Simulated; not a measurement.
# The substitutional impurity Br_O in CaO (Fm-3m) at charge 0, part 2 of 2

How does the lattice of CaO (Fm-3m) respond to Br_O at charge 0, and which states lie at the filling edge? The model is a cell of 54 host atoms with 1 O taken out and 1 Br put in.

Plane-wave PAW DFT, r2SCAN; relaxation and single points of a defect supercell.

So far: The starting structure; Relaxing the atoms, r2SCAN.

## (3) Single point on the relaxed structure

Level of this step: plane-wave PAW DFT, r2SCAN; single point of a neutral defect supercell on the structure relaxed with r2SCAN; PAW set soft_1.

Defect states can disperse in a cell of this size, so the energy is taken again at a 2×2×2 shifted mesh, on the relaxed structure. This run also reports how far each state near the gap is spread, and the spin density at the nuclei.

The sampling is now a 2×2×2 shifted mesh.

Input file q0_M1.point/input.yaml:

```yaml
crystal:
  checkpoint: "../q0_M1.relax.run"
  host: checkpoint
basis:
  ecutwfc: 500
  xc_grid: 2
hamiltonian:
  xc: r2scan
  pseudopotentials: { kind: paw, paw: { folder: soft_1 } }
kpoints:
  mp_grid: { grid: [2, 2, 2], shift: [0.5, 0.5, 0.5] }
magnetization:
  spin_polarized: true
  initial_magnetization: 1
  spin_locking: { lock_magnetization: hard }
scf:
  occupations: { method: fermi_dirac, width: 0.01 }
  max_iter: 80
output:
  forces: true
  eigenvalues: true
  charged_corrections:
    epsilon: 3.85
    static_epsilon: 16.67
    defect_position: [0.5, 0.5, 0.5]
  eigenstates: { localisation: true }
  populations: true
  efg: {}
checkpoint:
  read: "../q0_M1.relax.run"
  write: "../q0_M1.point.run"
  compress: false
  write_wavefunctions: false
  write_every: 100000
```

The run is started by

```sh
$ dft run input.yaml --threads 4 --pin off --max-ram 7536MiB --backend cpu --events-out ev --progress --plain --runs-dir out
```

Numbers of over 12 decimals in the logs are rounded to 6 here.

Log:

```text
[...]
crystal.checkpoint: the structure is that of <dir>, a `relax` run, at its step 19: its result, under r2scan at a charge of 0 e; 54 atoms read, 0 with a starting moment; crystal.structure_sha256 for this input is
[...]
Crystal: 54 atoms, lattice volume = 744.345 Å³
Basis set: ecut = 500 eV, 18883 PW (Γ), exchange–correlation on 150×150×150 points (8 copies of the dense FFT grid, shifted against one another)
Bands: 271, of which v1, the nominal top of the filled ones, is band 217 counted from 1 (216 counted from 0)
Symmetry: 1 space group operations
[...]
k-points: 4 of 8 (time reversal used)
[...]
Stability of the state it starts from, as read at its close in the collinear treatment: not read, because the mixer in use, unlike msr1, does not test its closes by its own steps (another_mixer); its run was given moments
Starting moments: Σ|m| = 1 μB on 54 of 54 sites; this step starts from the density that it was given
[...]
SCF iter  10: F=-66860.955412 eV  HF=-66860.955412 eV  |F-HF|=2.59e-9  |Δ(HF+E_count)|=   8.50e-9  Δρ=5.94e-7 (↑5.79e-7 ↓5.94e-7)  dr2=3.96e-9  dr2_τ=1.99e-10  dr2_m=3.76e-11  M=1.000 μB ∫|m|=1.114 μB  ethr=4.91e-12  ⟨swp⟩=2.5  Hψ=3937  notcnv=0
SCF 1 converged in 10 iterations: F = -66860.955412 eV  dr2 = 3.96e-9
[...]
this state was not tested for a lower state beside it, because the mixer in use, unlike msr1, does not test its closes by its own steps (another_mixer; see scf.mixing.algorithm and scf.lower_state_search)
SCF converged after 10 iterations
Magnetization: 1.0000 μB (217.0000 up, 216.0000 down)
Absolute magnetization: 1.1152 μB (∫|ρ↑−ρ↓|, with the PAW one-centre terms)
[...]
Per-site moments (μB) at R_I (Å): [(0.010521, 0.967509), (-0.000859544, 0.988054), (0.014039, 0.982912), [... 51 left out ...]
Free energy (F): -66860.955412 eV
[...]
Internal energy: -66860.953092 eV  (E = F + TS)
E sigma→0 (E₀):  -66860.954252 eV
Entropy (-TS):   -0.002319 eV (-0.043 meV/atom)
Fermi energy:    12.114290 (↑ 12.201554, ↓ 9.801679) eV
[...]
--- Forces (eV/Å), atoms counted from 1 ---
  atom   1  Ca    -0.00162505     0.00052319     0.00067212
  atom   2  O      0.00099404     0.00275063     0.00050365
  [... 7 atoms left out ...]
  atom  10  O      0.03134291    -0.04418457     0.01762081
  [... 5 atoms left out ...]
  atom  16  O      0.00851668    -0.00967545     0.00176901
  [... 9 atoms left out ...]
  atom  26  O     -0.04597454     0.01694020     0.03233791
  [... 1 atom left out ...]
  atom  28  Br    -0.00031401     0.00103877    -0.00027862
  atom  29  Ca     0.03084743    -0.06318572     0.04290918
  [... 3 atoms left out ...]
  atom  33  Ca    -0.06667452     0.04144986     0.03011384
  [... 1 atom left out ...]
  atom  35  Ca    -0.03422518     0.06669880    -0.03078613
  [... 9 atoms left out ...]
  atom  45  Ca     0.03571779     0.02907242    -0.06394725
  [... 1 atom left out ...]
  atom  47  Ca    -0.02873259    -0.04159734     0.06378822
  [... 3 atoms left out ...]
  atom  51  Ca     0.06446539    -0.02960732    -0.04281307
  [... 3 atoms left out ...]
  max |Σ_I F_I| component: 2.41e-2 eV/Å
--- PAW observables at the nuclei: V_zz in 10²¹ V/m², potentials from the cell's mean, atoms counted from 1 ---
  [... 18 lines on atoms farther from the defect left out ...]
  atom  10  O  V_zz =    +0.431156   η = 0.2082   by run symmetry: allowed
            electrostatic potential = -625.078027 V   contact ρ = 2155.193625 e/Å³   contact ρ_s (e/Å³): all electrons -0.009449, valence -0.013563
  [... 10 lines on atoms farther from the defect left out ...]
  atom  16  O  V_zz =    +0.384017   η = 0.0874   by run symmetry: allowed
[...]
atom  26  O  V_zz =    +0.428229   η = 0.2049   by run symmetry: allowed
[...]
atom  28  Br V_zz =    -0.144213   η = 0.0953   by run symmetry: allowed
[...]
atom  29  Ca V_zz =    -1.170508   η = 0.0825   by run symmetry: allowed
[...]
atom  33  Ca V_zz =    -1.170073   η = 0.0804   by run symmetry: allowed
[...]
atom  35  Ca V_zz =    -1.166343   η = 0.0831   by run symmetry: allowed
[...]
atom  45  Ca V_zz =    -1.166433   η = 0.0866   by run symmetry: allowed
[...]
atom  47  Ca V_zz =    -1.168705   η = 0.0851   by run symmetry: allowed
[...]
atom  51  Ca V_zz =    -1.170737   η = 0.0819   by run symmetry: allowed
[...]
--- Band table (eV; the first three rows and the last of 8) ---
[...]
[... further k-points left out ...]
--- Löwdin populations: 54 sites ---
  site symbol       q [e]    m [muB]
     0     Ca      8.3229     0.0007
     1      O      7.3638    -0.0018
  [... 7 atoms left out ...]
     9      O      7.3636    -0.0017
  [... 5 atoms left out ...]
    15      O      7.3649    -0.0021
  [... 9 atoms left out ...]
    25      O      7.3636    -0.0017
  [... 1 atom left out ...]
    27     Br      7.5945    -0.0015
    28     Ca      8.3340     0.0010
  [... 3 atoms left out ...]
    32     Ca      8.3340     0.0010
  [... 1 atom left out ...]
    34     Ca      8.3340     0.0010
  [... 9 atoms left out ...]
    44     Ca      8.3340     0.0010
  [... 1 atom left out ...]
    46     Ca      8.3340     0.0010
  [... 3 atoms left out ...]
    50     Ca      8.3340     0.0010
  [... 3 atoms left out ...]
  spilling = 0.020485 (of n_electrons = 433.000000)
```

It took 4.1 min on 4 threads of Arm Neoverse V1, shared host; peak memory 5.3 GiB.

Reading the cycles: dr2 is the Hartree energy of the density residual (eV), the measure of convergence; HF is the Harris–Foulkes estimate of the energy, which meets the free energy F at convergence.

Under r2SCAN at a 2×2×2 shifted mesh the largest force component on this structure is 0.07 eV/Å.

From eigenstates.tsv, first k-point; energies on the run's zero. The participation number counts the atoms that a state is spread over, of 54; bands count from 0.

```tsv
spin	band	energy (eV)	occupation	participation	largest share on	share
down	210	7.294	1.00	20.1	O8	0.08
down	211	7.305	1.00	21.0	O2	0.09
down	212	7.306	1.00	21.1	O2	0.09
down	213	7.425	1.00	24.1	O2	0.06
down	214	7.564	1.00	25.4	O2	0.06
down	215	7.565	1.00	25.3	O2	0.06
down	216	12.242	0.00	45.4	Ca29	0.03
down	217	12.262	0.00	45.7	Ca29	0.03
down	218	12.339	0.00	43.5	Br28	0.04
down	219	12.697	0.00	44.5	Ca29	0.03
down	220	12.707	0.00	44.7	Ca45	0.03
up	211	7.305	1.00	21.0	O2	0.09
up	212	7.306	1.00	21.1	O2	0.09
up	213	7.424	1.00	24.1	O2	0.06
up	214	7.566	1.00	25.4	O2	0.06
up	215	7.567	1.00	25.3	O2	0.06
up	216	12.186	0.82	45.4	Ca29	0.03
up	217	12.217	0.17	45.6	Ca29	0.03
up	218	12.296	0.00	43.3	Br28	0.04
up	219	12.642	0.00	44.5	Ca29	0.03
up	220	12.663	0.00	44.7	Ca45	0.03
up	221	12.882	0.00	43.7	Ca21	0.03
```

Valence electrons by atom (Löwdin), nearest atoms first, with the excess over far atoms of the same element, which can also hold differences between inequivalent host sites (the log counts sites from 0):

```tsv
atom	distance from the centre (Å)	electrons	excess
Br28	0.00	7.595	-
Ca33	2.64	8.334	0.001
Ca35	2.64	8.334	0.001
Ca51	2.64	8.334	0.001
Ca45	2.64	8.334	0.001
Ca29	2.64	8.334	0.001
Ca47	2.64	8.334	0.001
O16	3.39	7.365	-0.002
```

The atoms' spheres hold 0.34 of the 1 μB, none over 0.02 μB.

Contact couplings A = (2/3) μ0 ge μB gN μN ρs / (2S h), for each element's most abundant magnetic isotope:

```tsv
atom	isotope	distance from the centre (Å)	contact spin density (e/Å³)	A (MHz)
Br28	79Br	0.00	-0.180	-30.0
Ca29	43Ca	2.64	-0.0398	1.8
Ca33	43Ca	2.64	-0.0398	1.8
Ca51	43Ca	2.64	-0.0398	1.8
Ca35	43Ca	2.64	-0.0397	1.8
Ca45	43Ca	2.64	-0.0397	1.8
Ca47	43Ca	2.64	-0.0398	1.8
Ca15	43Ca	5.36	-0.0345	1.5
Ca23	43Ca	5.36	-0.0345	1.5
Ca43	43Ca	5.36	-0.0345	1.5
```

From the caveats of place-levels on the r2SCAN run of this state at a 2×2×2 shifted mesh, each cut to its opening words:

- charge 0 (1 μB): its alignment with the host at atomic sites is doubtful: the cell is too small to show whether the defect's potential has decayed: take a larger one
- charge 0 (1 μB): its moments are held at its close (magnetization.spin_locking), by a field of 0.080 eV a Bohr magneton, and its energy and levels are of the state that this [...]
- charge 0 (1 μB): flagged: stability check not made

## (4) What came out

| Item | Value |
| --- | --- |
| charge | 0 |
| total moment | 1.00 μB, locked in the input |
| energy gained in the first finished relaxation of this state as set up | 3.44 eV, from the randomly displaced start |
| largest displacement from the ideal sites | 0.24 Å |
| neighbours of Br28 | Ca 2.64, Ca 2.64, Ca 2.64, Ca 2.64, Ca 2.64, Ca 2.64 Å |
| move of Br28 off its site | 0.00 Å |
| states at the filling edge | filled in part |

At charge 0 the cell relaxes by 3.44 eV from its start (a figure that depends in part on that start) in its first finished relaxation; after the last one (r2SCAN) atoms stand up to 0.24 Å from the ideal sites. place-levels (r2SCAN) holds charge 0 at 1 μB, and puts (+1/0) at 4.22 eV and (0/−1) at 4.25 eV (with band filling) above the valence top, with a gap of 4.20 eV. The energy fell by 3.438 eV from the randomly displaced start; against the sites as typed, Ca33 ends farthest off, by 0.24 Å, once the mean shift is taken out. Under r2SCAN at a 2×2×2 shifted mesh, some levels at the filling edge are filled in part, under a smearing of 0.01 eV. Under r2SCAN the spin or a carrier reads as spread out; as far as it is, those hyperfine couplings shrink as the cell grows and aren't those of a centre alone. What this leaves open: r2SCAN makes the gap too small and tends to spread out bound carriers.

[Logs are printed without paths, hosts, clocks, repeated set-up lines and the standing remarks that a program may print on its own settings, such as how far it seeks lower states.]

[Hosts, paths, dates, database ids (printed as entryN), source tags and the programs' standing remarks are cut or masked in the printed files.]

[A defect's name tells the site on which it was built; relaxed atoms can leave that site.]

[For some hosts the program warned that the k-mesh of the response run may be too coarse for force constants and the static dielectric constant; such warnings are not shown here.]
